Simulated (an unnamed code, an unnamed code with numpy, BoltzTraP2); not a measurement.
# Band extrema and thermoelectric coefficients of MoSe2, part 2 of 3

How do electrons and holes move in MoSe2? Find the band edges, their curvature and the transport coefficients against doping.

unnamed code; DFT PBE, scalar-relativistic, plane waves, PAW.

So far. Step 4 (Band mesh and path): On this path the gap is indirect, 0.84 eV, with the valence top at Γ and the conduction bottom between K and Γ. The least direct gap is 1.44 eV. Step 7 (Effective masses): The refined gap is 0.806 eV, 108 meV under the value on the ground-state mesh, which misses an extremum.

The database entry behind the starting cell has ideal inner coordinates that were not refined, so it need not match the best structure at ambient conditions.

### Step 8. Boltzmann transport at constant relaxation time

The bands are interpolated by star functions and summed on a fine mesh. With rigid bands and one relaxation time τ, the Seebeck coefficient is free of τ and the conductivities scale with it.

This step: DFT PBE, scalar-relativistic, plane waves, PAW (unnamed code with numpy post-processing).

This step gave:

```yaml
hole_density_of_states_mass_at_300_k: 1.08 m_e, all valleys
electron_density_of_states_mass_at_300_k: 2.15 m_e, all valleys; rough where light
gap_used: 0.8065 eV
```

Rigid bands, constant relaxation time; rows that the mesh does not resolve are left out; y agrees with x. Transport, by row, the first 40 of 48 rows:

```
T (K)  doping (cm^-3, + holes)  mu - E_VBM (eV)  S x (uV/K)  S z (uV/K)  sigma/tau x (1/(Ω m s))  sigma/tau z (1/(Ω m s))  kappa_e/tau x (W/(m K s))  kappa_e/tau z (W/(m K s))  S² sigma/tau x (W/(m K² s))  S² sigma/tau z (W/(m K² s))  R_H, B along z (cm³/C)  Lorenz number (1e-8 V²/K²)  conductivity mass (m_e)  minority/majority carriers  mean S with tau ~ 1/DOS (uV/K)
  300                 -1.00e21            0.982       -51.6       -60.2                  3.92e19                  6.22e19                    2.68e14                    4.17e14                      1.05e11                      2.25e11                -0.00602                        2.26                    0.601                    9.00e-19                             -30
  300                 -3.00e20           0.8774        -111      -129.4                  1.32e19                  1.72e19                    7.96e13                    1.08e14                      1.62e11                      2.88e11                 -0.0202                        2.04                    0.582                    1.70e-16                           -88.7
  300                 -1.00e20           0.8249      -189.4      -212.9                  4.55e18                  5.28e18                    2.51e13                    3.15e13                      1.63e11                      2.39e11                 -0.0607                        1.89                    0.588                    3.90e-15                          -163.8
  300                 -3.00e19           0.7851      -287.1        -313                  1.38e18                  1.51e18                    7.27e12                    8.89e12                      1.14e11                      1.48e11                  -0.202                        1.82                    0.592                    6.10e-14                          -259.2
  300                 -1.00e19           0.7542      -380.1      -406.7                  4.63e17                  4.98e17                    2.40e12                    2.91e12                      6.68e10                      8.23e10                  -0.606                         1.8                    0.594                    6.00e-13                          -351.3
  300                 -3.00e18           0.7222      -483.2      -510.1                  1.39e17                  1.48e17                    7.16e11                    8.65e11                      3.25e10                      3.86e10                   -2.02                         1.8                    0.595                    6.90e-12                          -454.1
  300                 -1.00e18           0.6936      -577.7      -604.6                  4.64e16                  4.94e16                    2.38e11                    2.88e11                      1.55e10                      1.81e10                   -6.06                        1.79                    0.595                    6.30e-11                          -548.5
  300                 -1.00e17           0.6339        -776        -803                  4.64e15                  4.94e15                    2.38e10                    2.88e10                       2.79e9                       3.18e9                   -60.6                        1.79                    0.595                     6.30e-9                          -746.8
  300                  1.00e17           0.1458       683.8       693.7                  3.44e15                  2.56e15                    1.84e10                    1.20e10                       1.61e9                       1.23e9                    62.5                        1.73                    0.896                     6.30e-9                           652.8
  300                  1.00e18           0.0859       485.6       495.2                  3.44e16                  2.56e16                    1.85e11                    1.21e11                       8.10e9                       6.29e9                    6.25                        1.73                    0.896                    6.20e-11                           454.6
  300                  3.00e18           0.0568       391.4       400.5                  1.03e17                  7.73e16                    5.58e11                    3.65e11                      1.58e10                      1.24e10                    2.08                        1.74                    0.895                    6.70e-12                           360.4
  300                  1.00e19            0.023       289.3       296.6                  3.43e17                  2.61e17                    1.89e12                    1.24e12                      2.87e10                      2.29e10                   0.626                        1.77                    0.892                    5.50e-13                           258.2
  300                  3.00e19          -0.0131       199.7       202.3                  1.03e18                  8.03e17                    5.94e12                    3.94e12                      4.10e10                      3.28e10                   0.209                        1.84                    0.887                    4.50e-14                             168
  300                  1.00e20          -0.0707       114.6       103.5                  3.40e18                  2.70e18                    2.20e13                    1.46e13                      4.47e10                      2.89e10                  0.0628                        2.06                     0.89                    1.50e-15                            78.6
  300                  3.00e20          -0.1618        67.8        47.8                  9.84e18                  6.10e18                    7.17e13                    4.89e13                      4.52e10                      1.40e10                  0.0212                        2.49                    0.983                    1.40e-17                            19.6
  300                  1.00e21          -0.3131        50.5        53.2                  3.13e19                  2.05e19                    2.34e14                    1.41e14                      7.99e10                      5.80e10                 0.00632                        2.44                     1.02                    1.20e-20                             6.8
  600                 -1.00e21           0.9663      -101.9        -110                  3.70e19                  5.86e19                    4.67e14                    6.95e14                      3.84e11                      7.09e11                -0.00601                        2.05                    0.638                    5.70e-10                           -58.7
  600                 -3.00e20           0.8498      -181.1      -198.7                  1.23e19                  1.75e19                    1.37e14                    1.94e14                      4.02e11                      6.91e11                 -0.0203                        1.85                    0.603                     1.80e-8                          -144.8
  600                 -1.00e20           0.7758      -268.5      -289.6                  4.21e18                  5.70e18                    4.45e13                    6.18e13                      3.04e11                      4.78e11                 -0.0609                        1.78                    0.599                     2.30e-7                          -232.9
  600                 -3.00e19           0.7074      -369.8      -392.1                  1.28e18                  1.69e18                    1.32e13                    1.82e13                      1.75e11                      2.60e11                  -0.203                        1.75                    0.598                     2.80e-6                          -334.1
  600                 -1.00e19           0.6488      -463.7      -486.5                  4.27e17                  5.61e17                    4.40e12                    6.04e12                      9.17e10                      1.33e11                  -0.609                        1.75                    0.598                     2.60e-5                            -428
  600                 -3.00e18            0.586      -566.8      -589.9                  1.28e17                  1.68e17                    1.37e12                    1.84e12                      4.12e10                      5.85e10                   -2.03                         1.8                    0.598                     3.00e-4                          -530.6
  600                 -1.00e18           0.5291      -657.9      -682.5                  4.29e16                  5.62e16                    6.04e11                    7.25e11                      1.86e10                      2.62e10                   -6.04                        2.27                    0.597                      0.0027                          -617.2
  600                 -1.00e17           0.4201        -626      -737.3                  5.94e15                  7.36e15                    1.25e12                    1.01e12                       2.33e9                       4.00e9                     -34                        30.5                        -                        0.18                            -372
  600                  1.00e17           0.3314       437.3       237.4                  5.03e15                  4.21e15                    1.47e12                    1.67e12                       9.61e8                       2.38e8                    24.5                        53.9                        -                        0.18                           566.6
  600                  1.00e18           0.2222         577       559.1                  3.37e16                  2.47e16                    6.44e11                    5.48e11                      1.12e10                       7.72e9                    6.21                        3.32                    0.919                      0.0026                           521.3
  600                  3.00e18            0.165       488.1       474.2                  1.01e17                  7.35e16                    1.37e12                    9.05e11                      2.40e10                      1.65e10                     2.1                        2.21                    0.923                     2.90e-4                             429
  600                  1.00e19           0.1009         386       372.1                  3.35e17                  2.44e17                    4.38e12                    2.76e12                      4.99e10                      3.38e10                    0.63                         2.1                    0.924                     2.50e-5                             326
  600                  3.00e19           0.0388       294.5       279.2                  1.00e18                  7.28e17                    1.33e13                    8.40e12                      8.70e10                      5.67e10                    0.21                        2.13                    0.928                     2.60e-6                           232.8
  600                  1.00e20           -0.041       201.9       183.6                  3.31e18                  2.33e18                    4.63e13                    2.99e13                      1.35e11                      7.87e10                  0.0632                        2.28                    0.944                     1.60e-7                           134.9
  600                  3.00e20          -0.1404       137.3       124.1                  9.67e18                  6.14e18                    1.46e14                    9.37e13                      1.82e11                      9.46e10                  0.0211                        2.52                    0.995                     8.00e-9                              61
  600                  1.00e21          -0.2933        97.6        86.7                  3.06e19                  1.88e19                    4.62e14                    2.24e14                      2.92e11                      1.41e11                 0.00623                        2.39                     1.06                    1.20e-10                            18.3
  900                 -1.00e21           0.9356      -145.3        -151                  3.36e19                  5.31e19                    5.76e14                    8.59e14                      7.10e11                      1.21e12                -0.00603                        1.86                    0.702                     8.40e-7                           -86.9
  900                 -3.00e20           0.8024      -232.3      -244.6                  1.11e19                  1.66e19                    1.77e14                    2.55e14                      5.97e11                      9.91e11                 -0.0204                        1.75                    0.655                     1.60e-5                          -181.6
  900                 -1.00e20           0.7045      -321.8      -336.6                  3.79e18                  5.53e18                    5.98e13                    8.44e13                      3.93e11                      6.27e11                 -0.0614                        1.73                    0.644                     1.60e-4                            -273
  900                 -3.00e19           0.6067      -421.7      -438.5                  1.15e18                  1.66e18                    2.07e13                    2.70e13                      2.05e11                      3.20e11                  -0.203                        1.92                     0.64                      0.0019                          -371.6
  900                 -1.00e19           0.5213      -497.9      -523.8                  3.96e17                  5.66e17                    1.49e13                    1.44e13                      9.82e10                      1.55e11                   -0.58                        3.62                    0.633                       0.017                          -432.6
  900                 -3.00e18           0.4383      -464.3      -553.3                  1.51e17                  2.05e17                    2.56e13                    1.94e13                      3.26e10                      6.27e10                   -1.25                        15.5                        -                        0.15                          -311.9
  900                 -1.00e18           0.3918      -278.5      -466.6                  1.04e17                  1.27e17                    3.55e13                    2.84e13                       8.07e9                      2.76e10                   -1.06                          33                        -                        0.48                           -57.1
  900                 -1.00e17           0.3663      -107.8      -352.6                  9.49e16                  1.05e17                    3.87e13                    3.36e13                       1.10e9                      1.30e10                  -0.463                        41.9                        -                        0.93                           106.2
```

Mean of the diagonal. Seebeck coefficient against p-type doping:

```
p-type doping (cm^-3)  300 K (μV/K)  600 K (μV/K)  900 K (μV/K)
               1.0e17           687           371          -150
               1.0e18           489           571          30.9
               3.0e18           394           483           295
               1.0e19           292           381           417
               3.0e19           201           289           358
               1.0e20           111           196           266
               3.0e20          61.1           133           192
               1.0e21          51.4            94           129
```

The density of states has structure finer than the step of the table below, so its rows give means over 0.1 eV, whole bins alone (the curve runs from -1.5 to 2.3 eV). Peaks (eV: height): -1.46: 6.83, -1.10: 9.21, 1.58: 11.8, 1.92: 11.5, 2.20: 10.9.

Table of density of states by energy, zero at the valence-band maximum; means over each step:

energy (eV), density of states (states/eV/cell) and a bar:
```
     -1.4        4.6 #############
     -1.3        3.7 ##########
     -1.2        4.8 #############
     -1.1        7.9 ######################
     -1.0        6.0 #################
     -0.9        5.5 ################
     -0.8        4.9 ##############
     -0.7        4.2 ############
     -0.6        3.5 ##########
     -0.5        2.4 #######
     -0.4        1.4 ####
     -0.3        0.8 ##
     -0.2        0.4 #
     -0.1        0.2 #
      0.0        0.1 
      0.1        0.0 
      0.2        0.0 
      0.3        0.0 
      0.4        0.0 
      0.5        0.0 
      0.6        0.0 
      0.7        0.0 
      0.8        0.2 
      0.9        0.7 ##
      1.0        1.1 ###
      1.1        1.6 ####
      1.2        3.5 ##########
      1.3        4.4 ############
      1.4        4.8 #############
      1.5        5.6 ################
      1.6        8.3 #######################
      1.7        7.2 ####################
      1.8        8.7 #########################
      1.9       10.7 ##############################
      2.0        7.6 #####################
      2.1        7.4 #####################
      2.2        9.3 ##########################
```

The hot, lightly doped rows show conduction by both carriers. Its onset is set by the gap, which a semilocal level does not get right.

Settings: bands on 18×18×4 points, 759 star functions (5 a point), sums on 120×120×24; no shift of the gap.

The thermal density-of-states mass of electrons, 2.1 mₑ, differs from 1.8 mₑ from the curvature and the valley count: higher valleys or non-parabolic bands add states within kT.

Measured cost of this study's runs, whether or not they are used above (unnamed code, PBE, MoSe2, 6 atoms, cutoff 420 eV), all on 4 threads of Arm Neoverse V2, shared host:

| run | k-mesh | dense mesh | runs | wall time |
| --- | --- | --- | --- | --- |
| SCF | 6×6×2 | – | 1 | 4.2 s |
| relaxation of atoms | 9×9×2 | – | 1 | 10 s |
| SCF, dense-mesh levels and bands, from a saved state | 9×9×2 | 18×18×4 | 1 | 9.7 s |
| SCF and states at listed k-points, from a saved state | 9×9×2 | – | 3 | 2.5 to 13 s each |

[end of part 2 of 3]

[Launcher and loader lines and one remark on files are left out of these logs.]

[Logs are printed without paths, hosts, clocks, repeated set-up lines and the standing remarks that a program may print on its own settings, such as how far it seeks lower states.]

[Hosts, paths, dates, database ids (printed as entryN), source tags and the programs' standing remarks are cut or masked in the printed files.]
